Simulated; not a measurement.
# V_I in CaI2 (P-3m1), charge −1

Wanted: the geometry of V_I at charge −1 in CaI2 (P-3m1), and the states that it brings. We take a cell of 54 host atoms with 1 I taken out.

Program: an electronic-structure code. Level of theory: plane-wave PAW DFT, PBEsol and PBEsol with spin-orbit coupling; relaxation and single points of a defect supercell at fixed charge in a uniform background. Results are calculated unless marked as measured.

## Step 1: Set-up

The cell holds 53 atoms: 18 Ca and 35 I. Cell: a = 13.280 Å, b = 13.280 Å, c = 14.289 Å, α = 90.0°, β = 90.0°, γ = 120.0°. It derives from CaI2 (space group P-3m1). Nearest the centre at fractional (0.556, 0.444, 0.376): Ca45 at 3.11 Å, Ca27 at 3.11 Å, Ca51 at 3.11 Å, I46 at 4.36 Å, I23 at 4.36 Å, I28 at 4.36 Å, I43 at 4.43 Å, I20 at 4.43 Å. The cell carries charge −1.

As a file:

```xyz
53
Lattice="13.2795 0.0000 0.0000 -6.6398 11.5004 0.0000 0.0000 0.0000 14.2886" Properties=species:S:1:pos:R:3 pbc="T T T"
Ca    0.0000    0.0000    0.0000
I     0.0000    2.5556    1.7655
I     2.2133    1.2778    5.3788
Ca    0.0000    0.0000    7.1443
I     0.0000    2.5556    8.9098
I     2.2133    1.2778   12.5231
Ca   -2.2133    3.8335    0.0000
I    -2.2133    6.3891    1.7655
I     0.0000    5.1113    5.3788
Ca   -2.2133    3.8335    7.1443
I    -2.2133    6.3891    8.9098
I     0.0000    5.1113   12.5231
Ca   -4.4265    7.6669    0.0000
I    -4.4265   10.2226    1.7655
I    -2.2133    8.9448    5.3788
Ca   -4.4265    7.6669    7.1443
I    -4.4265   10.2226    8.9098
I    -2.2133    8.9448   12.5231
Ca    4.4265    0.0000    0.0000
I     4.4265    2.5556    1.7655
I     6.6398    1.2778    5.3788
Ca    4.4265    0.0000    7.1443
I     4.4265    2.5556    8.9098
I     6.6398    1.2778   12.5231
Ca    2.2133    3.8335    0.0000
I     2.2133    6.3891    1.7655
Ca    2.2133    3.8335    7.1443
I     2.2133    6.3891    8.9098
I     4.4265    5.1113   12.5231
Ca    0.0000    7.6669    0.0000
I     0.0000   10.2226    1.7655
I     2.2133    8.9448    5.3788
Ca    0.0000    7.6669    7.1443
I     0.0000   10.2226    8.9098
I     2.2133    8.9448   12.5231
Ca    8.8530    0.0000    0.0000
I     8.8530    2.5556    1.7655
I    11.0663    1.2778    5.3788
Ca    8.8530    0.0000    7.1443
I     8.8530    2.5556    8.9098
I    11.0663    1.2778   12.5231
Ca    6.6398    3.8335    0.0000
I     6.6398    6.3891    1.7655
I     8.8530    5.1113    5.3788
Ca    6.6398    3.8335    7.1443
I     6.6398    6.3891    8.9098
I     8.8530    5.1113   12.5231
Ca    4.4265    7.6669    0.0000
I     4.4265   10.2226    1.7655
I     6.6398    8.9448    5.3788
Ca    4.4265    7.6669    7.1443
I     4.4265   10.2226    8.9098
I     6.6398    8.9448   12.5231
```

Known beforehand: the electronic dielectric constant, (3.92, 3.92, 3.49), and the static one, (6.75, 6.75, 4.08), from a response run on this crystal (DFPT, PBEsol) at that run's own cell.

The cell's shortest repeat is 13.3 Å.

## Step 2: Relaxing the atoms, PBEsol

Random displacements of about 0.05 Å break the site symmetry at the start, so that the relaxation can reach a distorted minimum if there is one. Forces are taken at the zone centre alone. The cell holds 1 electron more than the neutral one, with a uniform background that keeps it neutral on the whole.

Contents of qm1.relax/input.yaml:

```yaml
crystal:
  lattice:
    - [4.42650972, 3.0e-08, 0.0]
    - [-2.21325488, 3.83346985, 0.0]
    - [0.0, 0.0, 7.14429217]
  atoms:
    - { symbol: Ca, position: [0.0, 0.0, 0.0] }
    - { symbol: I, position: [0.333333, 0.666667, 0.24712] }
    - { symbol: I, position: [0.666667, 0.333333, 0.75288] }
  supercell: [3, 3, 2]
  defects: [{ vacancy: 26 }]
total_charge: -1
basis:
  ecutwfc: 420
  xc_grid: 2
hamiltonian:
  xc: pbesol
  pseudopotentials: { kind: paw, paw: { folder: soft_1 }, xc_functional: pbe }
kpoints:
  mp_grid: { grid: [1, 1, 1] }
scf:
  occupations: { method: fixed }
  max_iter: 60
output:
  forces: true
  charged_corrections:
    epsilon: [3.92, 3.92, 3.49]
    static_epsilon: [6.75, 6.75, 4.08]
    defect_position: [0.555556, 0.444444, 0.37644]
relax:
  f_tol: 0.02
  max_steps: 60
  random_displacement: { amplitude: 0.05, seed: 8525 }
checkpoint:
  write: "../qm1.relax.run"
  compress: false
  write_wavefunctions: true
  write_every: 100000
```

On the command line:

```bash
$ dft run input.yaml --threads 5 --pin off --max-ram 65945MiB --backend cuda --events-out ev --progress --plain --runs-dir out
```

Numbers of over 12 decimals in the logs are rounded to 6 here.

The log of the run:

```text
[... repeated set-up lines and file paths are left out, and long positions are rounded to six places ...]
Engine: dft, x86_64-unknown-linux-gnu
Pseudopotentials: kind: paw
Pseudopotential: Ca, paw, valence charge 10, recommended cutoff 420 eV (normal), soft_1/Ca.paw
Pseudopotential: I, paw, valence charge 17, recommended cutoff 420 eV (normal), soft_1/I.paw
Functional definition: PBEsol
  exchange = pbesol_x
  correlation = pbesol_c
device memory: the entry about to start is reckoned to put 4.8 GiB on a device that reports 22.4 GiB free
GPU FFT provider: cuFFT
GPU libraries: cuBLAS 13.8.2, cuFFT 12.4.0, cuSOLVER 12.3.4
Crystal: 53 atoms, lattice volume = 2182.153 Å³
Basis set: ecut = 420 eV, 42707 PW (Γ), exchange–correlation on 180×180×192 points (8 copies of the dense FFT grid, shifted against one another)
Bands: 466, of which v1, the nominal top of the filled ones, is band 388 counted from 1 (387 counted from 0)
Symmetry: 1 space group operations
k-points: 1
Non-local potential: Ca, projectors of the file, l = 0: 3, l = 1: 2, l = 2: 2
Non-local potential: I, projectors of the file, l = 0: 2, l = 1: 2, l = 2: 2, l = 3: 1
PAW form: soft (Blöchl's): semilocal exchange-correlation on the pseudo side does not see the compensation charge
PAW frozen core: Ca, regenerated for the run's functional, and the local potential with it (the file was generated under x = pbe(κ = 0.804, μ = 0.219515), c = pbe(β = 0.066725))
PAW frozen core: I, regenerated for the run's functional, and the local potential with it (the file was generated under x = pbe(κ = 0.804, μ = 0.219515), c = pbe(β = 0.066725))
PAW one-centre angular grid: Ca, 110 points (default); XC on 64 Gauss nodes
PAW one-centre angular grid: I, 590 points (default); XC on 64 Gauss nodes
Initial density: superposition of atomic densities (chi_scale 0.1, normalization cell), built separately for each of the 2 bonded fragments (scf.initial_density.interfragment_charge_transfer: auto; true builds it for the cell as a whole; [...]
Initial wavefunctions: pseudopotential atomic-orbital guess
GPU buffer pool allocated for 777600 grid points (all kernels)
GPU transforms: local potential and band sums: pruned to the plane-wave sphere, on 90×90×96
Functional: x = pbesol(κ = 0.804, μ = 0.123457), c = pbesol(β = 0.046)
SCF iter   1: F=—  HF=-292585.316343 eV  |F-HF|=—  |Δ(HF+E_count)|=         —  Δρ=7.96e-2  dr2=5.14e2  ethr=3.10e-3  ⟨swp⟩=14.0  Hψ=1650  notcnv=0  defer=73
preconditioner: auto → Resta (q_TF=auto, 2.296 Å⁻¹)  ε∞=4.3  [insulator: Δε(μ)=0.023 eV  Ē_g=7.294 eV  n_scr=442 (ndim 8)  ℏωp=13.3 eV  f_vac=0.099  ε∞_Penn≈4.3]
SCF iter   2: F=—  HF=-292496.965399 eV  |F-HF|=—  |Δ(HF+E_count)|=    8.84e1  Δρ=1.35e-2  dr2=4.69e0  ethr=3.10e-3  ⟨swp⟩=9.0  Hψ=1178  notcnv=0  defer=72
SCF iter   3: F=—  HF=-292496.763964 eV  |F-HF|=—  |Δ(HF+E_count)|=   2.01e-1  Δρ=7.35e-3  dr2=1.69e0  ethr=6.04e-4  ⟨swp⟩=7.0  Hψ=1232  notcnv=0  defer=71
SCF iter   4: F=—  HF=-292496.884798 eV  |F-HF|=—  |Δ(HF+E_count)|=   1.21e-1  Δρ=3.22e-3  dr2=2.45e0  ethr=2.18e-4  ⟨swp⟩=7.0  Hψ=1235  notcnv=0  defer=71
SCF iter   5: F=—  HF=-292496.931606 eV  |F-HF|=—  |Δ(HF+E_count)|=   4.68e-2  Δρ=1.85e-3  dr2=5.54e-1  ethr=2.18e-4  ⟨swp⟩=6.0  Hψ=440  notcnv=0  defer=78
SCF iter   6: F=—  HF=-292496.927348 eV  |F-HF|=—  |Δ(HF+E_count)|=   4.26e-3  Δρ=1.24e-3  dr2=3.73e-1  ethr=7.14e-5  ⟨swp⟩=4.0  Hψ=544  notcnv=0  defer=78
SCF iter   7: F=—  HF=-292496.908752 eV  |F-HF|=—  |Δ(HF+E_count)|=   1.86e-2  Δρ=8.93e-4  dr2=2.23e-1  ethr=4.81e-5  ⟨swp⟩=6.0  Hψ=410  notcnv=0  defer=78
SCF iter   8: F=—  HF=-292496.888889 eV  |F-HF|=—  |Δ(HF+E_count)|=   1.99e-2  Δρ=5.04e-4  dr2=7.42e-2  ethr=2.87e-5  ⟨swp⟩=7.0  Hψ=411  notcnv=0  defer=78
SCF iter   9: F=—  HF=-292496.886219 eV  |F-HF|=—  |Δ(HF+E_count)|=   2.67e-3  Δρ=7.76e-4  dr2=1.67e-1  ethr=9.56e-6  ⟨swp⟩=14.0  Hψ=911  notcnv=0  defer=78  recentre
SCF iter  10: F=—  HF=-292496.884303 eV  |F-HF|=—  |Δ(HF+E_count)|=   1.92e-3  Δρ=3.11e-4  dr2=2.62e-2  ethr=9.56e-6  ⟨swp⟩=8.0  Hψ=542  notcnv=0  defer=78
SCF iter  11: F=—  HF=-292496.882696 eV  |F-HF|=—  |Δ(HF+E_count)|=   1.61e-3  Δρ=1.40e-4  dr2=5.84e-3  ethr=3.37e-6  ⟨swp⟩=4.0  Hψ=409  notcnv=0  defer=76
SCF iter  12: F=—  HF=-292496.884481 eV  |F-HF|=—  |Δ(HF+E_count)|=   1.78e-3  Δρ=1.51e-5  dr2=3.97e-5  ethr=7.52e-7  ⟨swp⟩=4.0  Hψ=469  notcnv=0  defer=76
SCF iter  13: F=—  HF=-292496.884490 eV  |F-HF|=—  |Δ(HF+E_count)|=   8.32e-6  Δρ=2.04e-5  dr2=1.12e-4  ethr=1.29e-9  ⟨swp⟩=23.0  Hψ=2837  notcnv=0
SCF iter  14: F=-292496.884484 eV  HF=-292496.884485 eV  |F-HF|=4.35e-7  |Δ(HF+E_count)|=   4.72e-6  Δρ=2.75e-6  dr2=8.23e-7  ethr=1.29e-9  ⟨swp⟩=13.0  Hψ=2768  notcnv=0
SCF 1 converged in 14 iterations: F = -292496.884484 eV  dr2 = 8.23e-7
  greatest PAW one-centre occupation: 0.999 electrons in one spin orbital (limit 2), on the I atom at site 25 (counted from 0), in its partial waves of l = 2
relax step   1: F+E_penalty+E_count = -292496.88448447 eV  Δ(F+E_penalty+E_count) = +0.000e0 eV  max|allowed force component| = 5.104e-1 eV/Å  Δτ_max = 0.0000 Å  (14 SCF iters, dr2 threshold 1.00e-5 eV, accepted)
[... the SCF cycles and remarks between the steps are left out from here to the last step ...]
relax step   2: F+E_penalty+E_count = -292497.33165817 eV  Δ(F+E_penalty+E_count) = -4.472e-1 eV  max|allowed force component| = 3.432e-1 eV/Å  Δτ_max = 0.1954 Å  (7 SCF iters, dr2 threshold 1.63e-5 eV, accepted)
relax step   3: F+E_penalty+E_count = -292497.41344561 eV  Δ(F+E_penalty+E_count) = -8.179e-2 eV  max|allowed force component| = 1.179e-1 eV/Å  Δτ_max = 0.1363 Å  (7 SCF iters, dr2 threshold 7.36e-6 eV, accepted)
relax step   4: F+E_penalty+E_count = -292497.43034248 eV  Δ(F+E_penalty+E_count) = -1.690e-2 eV  max|allowed force component| = 2.495e-2 eV/Å  Δτ_max = 0.0559 Å  (6 SCF iters, dr2 threshold 1.64e-6 eV, accepted)
SCF iter   1: F=—  HF=-292497.432745 eV  |F-HF|=—  |Δ(HF+E_count)|=         —  Δρ=5.44e-4  dr2=1.33e-2  ethr=7.18e-6  ⟨swp⟩=6.0  Hψ=996  notcnv=0  defer=75
SCF iter   2: F=—  HF=-292497.429558 eV  |F-HF|=—  |Δ(HF+E_count)|=   3.19e-3  Δρ=2.27e-4  dr2=1.69e-3  ethr=1.71e-6  ⟨swp⟩=3.0  Hψ=678  notcnv=0  defer=72
SCF iter   3: F=—  HF=-292497.429318 eV  |F-HF|=—  |Δ(HF+E_count)|=   2.40e-4  Δρ=6.89e-5  dr2=8.50e-5  ethr=2.17e-7  ⟨swp⟩=3.0  Hψ=636  notcnv=0  defer=72
SCF iter   4: F=—  HF=-292497.432121 eV  |F-HF|=—  |Δ(HF+E_count)|=   2.80e-3  Δρ=1.11e-5  dr2=6.86e-6  ethr=1.10e-8  ⟨swp⟩=3.0  Hψ=630  notcnv=0  defer=72
SCF iter   5: F=—  HF=-292497.432122 eV  |F-HF|=—  |Δ(HF+E_count)|=   5.40e-7  Δρ=5.05e-6  dr2=1.17e-6  ethr=8.83e-10  ⟨swp⟩=3.0  Hψ=545  notcnv=0  defer=72
SCF iter   6: F=-292497.432123 eV  HF=-292497.432123 eV  |F-HF|=6.33e-8  |Δ(HF+E_count)|=   5.60e-7  Δρ=1.45e-6  dr2=9.80e-8  ethr=1.29e-11  ⟨swp⟩=7.0  Hψ=1620  notcnv=0
SCF 5 converged in 6 iterations: F = -292497.432123 eV  dr2 = 9.80e-8
relax step   5: F+E_penalty+E_count = -292497.43212263 eV  Δ(F+E_penalty+E_count) = -1.780e-3 eV  max|allowed force component| = 1.812e-2 eV/Å  Δτ_max = 0.0210 Å  (6 SCF iters, accepted)
NSCF: frozen V_eff on 1 k-points
the band table was solved once a step of the walk had ended and its energy, with any forces and stress, was formed, with the checks that follow a solve (2842 applications of the Hamiltonian). They found nothing against the state; [...]
SCF converged after 6 iterations
Free energy (F): -292497.432123 eV
Harris-Foulkes:  -292497.432123 eV  (|F-HF|=6.33e-8)
Internal energy: -292497.432123 eV  (E = F + TS)
E sigma→0 (E₀):  -292497.432123 eV
Fermi energy:    7.056619 eV
--- Per-component energies (eV) ---
  E_band       = -16871.762421
  E_kinetic    = 10163.909444
  E_local      = -99001.573946  (includes V_loc(G=0)·N_el)
  E_nonlocal   = 5792.004815
  E_hartree    = 42896.425572
  E_xc         = -6036.328698
  E_vxc        = -6733.065136  (∫ρ·V_xc dr)
  E_paw        = -179857.358062  (= ΣΔE_a)
  E_vpaw       = -12885.810240  (= ΣTr[D̂ρ^β])
  E_aug_tail   = -0.087298  (compensation charges beyond the density's cutoff)
  E_ewald      = -66470.987005
  E_core_change = 16.563056  (= ΣΔE_core)
  E_smearing   = -0.000000  (= −TS)
  E_closure    = -0.000000  (closes the sum)
  E_deformation_potential = -10.963427  (in the stress; not in F)
  Σ components = -292497.432123   (vs F -292497.432123, Δ=0.00e0)
--- Forces (eV/Å), atoms counted from 1 ---
  atom   1  Ca    -0.00217460     0.00134945    -0.00095878
  atom   2  I      0.00049241     0.00027051     0.00038771
  [... 17 atoms left out ...]
  atom  20  I     -0.00091367     0.00104515     0.00149836
  [... 2 atoms left out ...]
  atom  23  I      0.00083562    -0.00682169    -0.00173442
  [... 2 atoms left out ...]
  atom  26  I      0.00060096    -0.00102911     0.00132655
  atom  27  Ca     0.01437461     0.00741368    -0.00158525
  atom  28  I     -0.00617544     0.00423824    -0.00075678
  [... 14 atoms left out ...]
  atom  43  I     -0.00107968    -0.00048301     0.00084451
  atom  44  I      0.00153866    -0.00069109     0.00010772
  atom  45  Ca    -0.01312972     0.00804416     0.00210902
  atom  46  I      0.00740981     0.00435410    -0.00126542
  [... 4 atoms left out ...]
  atom  51  Ca    -0.00027286    -0.01812509    -0.00025780
  [... 2 atoms left out ...]
  max |Σ_I F_I| component: 6.70e-5 eV/Å
--- Charged-cell corrections in eV (Makov–Payne, q = -1.000 e, ε = [6.750, 6.750, 4.080]) ---
  F (periodic)     = -292497.432123  (uncorrected; the corrections below are reported, never added to it)
  E_corr1          = +0.262354  (monopole, q²α_M/2ε̄L, of the cell on which ε is isotropic)
  F Makov-Payne    = -292497.169769  (F + E_corr1; no measured alignment; for a localised charge, not one spread in a band: unchecked)
  no potential alignment in this run, which stands beside a crystal: run the host's input off dft write-host-input, and read the two finished runs by dft place-levels (neither reads a slab, a wire or a sheet, whose cell leaves a vacuum)
--- Band table (eV) ---
  k-point 0: bands = ["-39.6775", "-39.6775", "-39.6773", "-39.6773", [... 458 left out ...] "9.5639", "9.5700", "9.5701", "9.5780"]
--- Relaxed structure (5 steps of the walk, 5 accepted, 0 SCFs on fresh bases) ---
  F+E_penalty+E_count = -292497.43212263 eV   max|allowed force component| = 1.812e-2 eV/Å
  atoms:
    - { symbol: Ca, position: [-4.273574831975776e-7, -3.0125107371590833e-5, 0.001076] }
    - { symbol: I, position: [0.111176, 0.222103, 0.124237] }
    [... 17 atoms left out ...]
    - { symbol: I, position: [0.445043, 0.222949, 0.124371] }
    [... 2 atoms left out ...]
    - { symbol: I, position: [0.439975, 0.213271, 0.629388] }
    [... 2 atoms left out ...]
    - { symbol: I, position: [0.444959, 0.555154, 0.124531] }
    - { symbol: Ca, position: [0.359088, 0.346176, 0.494171] }
    - { symbol: I, position: [0.440051, 0.559858, 0.629528] }
    [... 14 atoms left out ...]
    - { symbol: I, position: [0.777151, 0.555085, 0.124194] }
    - { symbol: I, position: [0.887713, 0.446523, 0.376316] }
    - { symbol: Ca, position: [0.653634, 0.346152, 0.493918] }
    - { symbol: I, position: [0.786300, 0.559703, 0.629519] }
    [... 4 atoms left out ...]
    - { symbol: Ca, position: [0.653720, 0.640783, 0.494065] }
    [... 2 atoms left out ...]
```

Elapsed: 12 s, on 1 × NVIDIA H100 80GB HBM3 with 5 threads of AMD EPYC 7R13 (Zen 3), shared host; peak memory 1.7 GiB; 16 s of CPU time.

Relaxation path:

| step | energy less that of the first step (eV) | largest force component (eV/Å) |
| --- | --- | --- |
| 1 | 0.0000 | 0.5104 |
| 2 | -0.4472 | 0.3432 |
| 3 | -0.5290 | 0.1179 |
| 4 | -0.5459 | 0.0249 |
| 5 | -0.5476 | 0.0181 |

The atoms that moved most (Å, from the sites as typed, ahead of the random displacement, the mean shift of all atoms taken out):

| atom | dx | dy | dz | length |
| --- | --- | --- | --- | --- |
| Ca45 | -0.259 | 0.148 | -0.085 | 0.310 |
| Ca51 | 0.000 | -0.297 | -0.083 | 0.308 |
| Ca27 | 0.256 | 0.149 | -0.082 | 0.307 |
| I52 | 0.000 | -0.098 | -0.133 | 0.165 |
| I40 | -0.085 | 0.049 | -0.131 | 0.164 |
| I5 | 0.084 | 0.048 | -0.131 | 0.163 |
| I28 | -0.087 | 0.050 | 0.087 | 0.133 |
| I23 | 0.000 | -0.102 | 0.085 | 0.133 |

The largest force component ends at 0.0181 eV/Å, within the tolerance of 0.02 eV/Å. The energy fell by 0.55 eV, counted from the randomly displaced start.

The atoms nearest to the centre after the run:

| atom | distance (Å) |
| --- | --- |
| Ca45 | 2.814 |
| Ca51 | 2.815 |
| Ca27 | 2.817 |
| I50 | 4.395 |
| I32 | 4.395 |
| I9 | 4.396 |
| I3 | 4.397 |
| I44 | 4.397 |
| I21 | 4.398 |
| I26 | 4.408 |
| I20 | 4.411 |
| I43 | 4.414 |

(Continued in part 2 of 2.)

[Logs are printed without paths, hosts, clocks, repeated set-up lines and the standing remarks that a program may print on its own settings, such as how far it seeks lower states.]

[Hosts, paths, dates, database ids (printed as entryN), source tags and the programs' standing remarks are cut or masked in the printed files.]

[A defect's name tells the site on which it was built; relaxed atoms can leave that site.]

[For some hosts the program warned that the k-mesh of the response run may be too coarse for force constants and the static dielectric constant; such warnings are not shown here.]
